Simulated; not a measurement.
# Collinear magnetic orders of EuZnGe

Does EuZnGe prefer parallel or opposed moments?

Calculated with an electronic-structure code; PBEsol; plane-wave spin-polarised DFT, collinear, default PAW files, self-consistent single point.

Report form: the programs' logs are mostly left out.

## Step 1: The structure

Symmetry: P6_3/mmc, No. 194, hexagonal system. Conventional cell: a = 4.280 Å, b = 4.280 Å, c = 8.662 Å, α = 90.00°, β = 90.00°, γ = 120.00°. Nearest to Eu lie 6 Zn at 3.29 Å and 6 Ge at 3.29 Å. Nearest to Zn lie 3 Ge at 2.47 Å and 6 Eu at 3.29 Å. Nearest to Ge lie 3 Zn at 2.47 Å and 6 Eu at 3.29 Å. Farther neighbours are not listed.

## Step 2: Run 1 (ferro ++)

A self-consistent run from these starting moments shows which magnetic state they lead to.

All moments start parallel, the simplest order.

File input.yaml:

```yaml
crystal:
  lattice:
    - [4.2801082499, 0.0, 0.0]
    - [-2.140054125, 3.7066824754, 0.0]
    - [0.0, 0.0, 8.66232078]
  atoms:
    - { symbol: Eu, position: [0.0, 0.0, 0.5], spin: 7.0 }
    - { symbol: Eu, position: [0.0, 0.0, 0.0], spin: 7.0 }
    - { symbol: Zn, position: [0.66666667, 0.33333333, 0.75] }
    - { symbol: Zn, position: [0.33333333, 0.66666667, 0.25] }
    - { symbol: Ge, position: [0.66666667, 0.33333333, 0.25] }
    - { symbol: Ge, position: [0.33333333, 0.66666667, 0.75] }
magnetization:
  spin_polarized: true
kpoints:
  mp_grid: { grid: [10, 10, 4] }
hamiltonian:
  xc: pbesol
scf:
  occupations: { method: fermi_dirac, width: 0.1 }
  lower_state_search: "off"
checkpoint:
  write: ground.run
  compress: false
  write_wavefunctions: false
  write_every: 100000
```

Started as:

```sh
> dft run input.yaml --threads 4 --pin off --max-ram 8192MiB --backend cpu --events-out ev --progress --plain --runs-dir out
```

Wall time 20 s (4 threads of Intel Xeon Platinum 8488C (Sapphire Rapids), shared host); peak memory 0.96 GiB.

Site moment by atom:

```
atom  site moment (μB)
 Eu1              6.75
 Eu2              6.75
 Zn3              0.01
 Zn4              0.01
 Ge5             -0.04
 Ge6             -0.04
```

The run ends ferromagnetic, with moments up to 6.75 μB.

## Step 3: Run 2 (antiferro q=(0,1/2,1/2) +−+−)

Wavevectors q are in fractions of the reciprocal vectors of the first cell as typed.

Opposed moments come next.

This order needs a doubled cell of 12 atoms.

input.yaml, the sections that differ from step 2:

```yaml
crystal:
  lattice:
    - [4.2801082499, 0.0, 0.0]
    - [-4.28010825, 7.4133649508, 0.0]
    - [-2.140054125, 3.7066824754, 8.66232078]
  atoms:
    - { symbol: Eu, position: [0.0, 0.75, 0.5], spin: 7.0 }
    - { symbol: Eu, position: [0.0, 0.25, 0.5], spin: -7.0 }
    - { symbol: Eu, position: [0.0, 0.0, 0.0], spin: 7.0 }
    - { symbol: Eu, position: [0.0, 0.5, 0.0], spin: -7.0 }
    - { symbol: Zn, position: [0.66666667, 0.791666665, 0.75] }
    - { symbol: Zn, position: [0.66666667, 0.291666665, 0.75] }
    - { symbol: Zn, position: [0.33333333, 0.208333335, 0.25] }
    - { symbol: Zn, position: [0.33333333, 0.708333335, 0.25] }
    - { symbol: Ge, position: [0.66666667, 0.041666665, 0.25] }
    - { symbol: Ge, position: [0.66666667, 0.541666665, 0.25] }
    - { symbol: Ge, position: [0.33333333, 0.958333335, 0.75] }
    - { symbol: Ge, position: [0.33333333, 0.458333335, 0.75] }
kpoints:
  mp_grid: { grid: [9, 9, 9] }
# magnetization, hamiltonian, scf, checkpoint: as in step 2
```

Wall time 3 min (4 threads); peak memory 4.3 GiB.

Site moment by atom:

```
atom  site moment (μB)
 Eu1              6.71
 Eu2             -6.71
 Eu3              6.71
 Eu4             -6.71
 Zn5              0.00
 Zn6              0.00
 Zn7             -0.01
 Zn8              0.01
 Ge9             -0.01
Ge10              0.01
Ge11              0.00
Ge12              0.00
```

The run ends antiferromagnetic, with moments up to 6.71 μB, 8.43 meV an atom above the first run in free energy.

## Step 4: Run 3 (antiferro +−)

input.yaml, the sections that differ from step 3:

```yaml
crystal:
  lattice:
    - [4.2801082499, 0.0, 0.0]
    - [-2.140054125, 3.7066824754, 0.0]
    - [0.0, 0.0, 8.66232078]
  atoms:
    - { symbol: Eu, position: [0.0, 0.0, 0.5], spin: 7.0 }
    - { symbol: Eu, position: [0.0, 0.0, 0.0], spin: -7.0 }
    - { symbol: Zn, position: [0.66666667, 0.33333333, 0.75] }
    - { symbol: Zn, position: [0.33333333, 0.66666667, 0.25] }
    - { symbol: Ge, position: [0.66666667, 0.33333333, 0.25] }
    - { symbol: Ge, position: [0.33333333, 0.66666667, 0.75] }
kpoints:
  mp_grid: { grid: [10, 10, 4] }
# magnetization, hamiltonian, scf, checkpoint: as in step 3
```

Run time: 32 s. Hardware: 4 threads; peak memory 1 GiB; 1.7 min of CPU time.

Site moment by atom:

```
atom  site moment (μB)
 Eu1              6.72
 Eu2             -6.72
 Zn3              0.00
 Zn4              0.00
 Ge5              0.00
 Ge6              0.00
```

The run ends antiferromagnetic, with moments up to 6.72 μB, 8.21 meV an atom above the first run in free energy.

## Step 5: Run 4 (antiferro q=(0,0,1/2) +−+−)

This order needs a doubled cell of 12 atoms.

input.yaml, the sections that differ from step 4:

```yaml
crystal:
  lattice:
    - [4.2801082499, 0.0, 0.0]
    - [-2.140054125, 3.7066824754, 0.0]
    - [0.0, 0.0, 17.32464156]
  atoms:
    - { symbol: Eu, position: [0.0, 0.0, 0.25], spin: 7.0 }
    - { symbol: Eu, position: [0.0, 0.0, 0.75], spin: -7.0 }
    - { symbol: Eu, position: [0.0, 0.0, 0.0], spin: 7.0 }
    - { symbol: Eu, position: [0.0, 0.0, 0.5], spin: -7.0 }
    - { symbol: Zn, position: [0.66666667, 0.33333333, 0.375] }
    - { symbol: Zn, position: [0.66666667, 0.33333333, 0.875] }
    - { symbol: Zn, position: [0.33333333, 0.66666667, 0.125] }
    - { symbol: Zn, position: [0.33333333, 0.66666667, 0.625] }
    - { symbol: Ge, position: [0.66666667, 0.33333333, 0.125] }
    - { symbol: Ge, position: [0.66666667, 0.33333333, 0.625] }
    - { symbol: Ge, position: [0.33333333, 0.66666667, 0.375] }
    - { symbol: Ge, position: [0.33333333, 0.66666667, 0.875] }
kpoints:
  mp_grid: { grid: [10, 10, 2] }
# magnetization, hamiltonian, scf, checkpoint: as in step 4
```

Elapsed: 52 s, on 4 threads; peak memory 1.8 GiB; 3.3 min of CPU time.

The run ends antiferromagnetic, with moments up to 6.73 μB, 5.12 meV an atom above the first run in free energy.

## Step 6: Energies of the orders

Lowest of the starts tried; no proof of the ground state. Ranking, by row:

```
                 typed order        final state  order kept  energy over the lowest (meV an atom)  energy (meV a magnetic atom)  largest moment (μB)  net moment (μB a cell)  atoms
                    ferro ++      ferromagnetic         yes                                     0                             0                6.747                   14.01      6
  antiferro q=(0,0,1/2) +-+-  antiferromagnetic         yes                                 5.122                         15.37                6.734                       0     12
                antiferro +-  antiferromagnetic         yes                                 8.207                         24.62                6.721                       0      6
antiferro q=(0,1/2,1/2) +-+-  antiferromagnetic         yes                                 8.428                         25.28                6.712                       0     12
```

## Step 7: Against a Heisenberg model

Couplings from a run on the lowest state (constrained moments), for some of the shells:

```
 pair  distance (Å)  mean J (meV)  range within the shell (meV)
Eu–Eu          4.28          1.20                             0
Eu–Eu          4.33          1.59                             0
Eu–Eu          6.09         0.355                             0
Eu–Eu          7.41        0.0394                             0
Eu–Eu          8.56        0.0483                             0
Eu–Eu          8.59         0.212                             0
Eu–Eu          8.66         0.144                             0
Eu–Eu          9.59        0.0458                             0
```

With E = −Σ J e·e over ordered pairs, summed pair by pair out to 11.32 Å, the orders cost (meV a magnetic atom):

```
                 typed order  self-consistent  from the couplings
                    ferro ++              0.0                 0.0
  antiferro q=(0,0,1/2) +-+-             15.4                12.3
                antiferro +-             24.6                21.0
antiferro q=(0,1/2,1/2) +-+-             25.3                21.4
```

## Step 8: Outcome

```
lowest state found                : ferromagnetic (typed ferro ++)
largest site moment in that state : 6.75 μB
net moment a cell in that state   : 14.0 μB
next state                        : antiferromagnetic, 15.4 meV a magnetic atom higher
```

Of the runs that finished, the ferromagnetic state from the start «ferro ++» lies lowest, with moments up to 6.75 μB, 15 meV a magnetic atom below the next, an antiferromagnetic state. The moments on Eu change by no more than 1 % between the orders, so they keep their size. The couplings rank the orders as the self-consistent runs do; the largest miss is 3.90 meV, on an order at 25.3 meV. These are free energies at a smearing of 0.1 eV.

What this leaves open: The k meshes of the cells are not all equivalent, which blurs small differences. Only free energies at a smearing of 0.1 eV are compared; with states at the Fermi level the differences shift at zero width. Only the starts of this study were tried; further patterns, canted and longer-period orders are not in the ranking. The cell is a computed entry of a database, at its computed volume; whether it is the phase that this substance takes at low temperature was not checked, so the results belong to this structure alone. The program's own search for lower states was off in the run that this rests on. Without a U the 4f levels lie too near the Fermi level, which distorts moments, couplings and any orbital moment. The 4f shell is half filled, so it carries no orbital moment to first order.

[Logs and program files are shortened in this print: banners, set-up blocks, solver, clock and traceback lines can be left out without a mark of their own.]

[Logs are printed without paths, hosts, clocks, repeated set-up lines and the standing remarks that a program may print on its own settings, such as how far it seeks lower states.]

[Hosts, paths, dates, database ids (printed as entryN), source tags and the programs' standing remarks are cut or masked in the printed files.]

[Where a cell is said to come from a database of computed structures, the database is the Materials Project.]
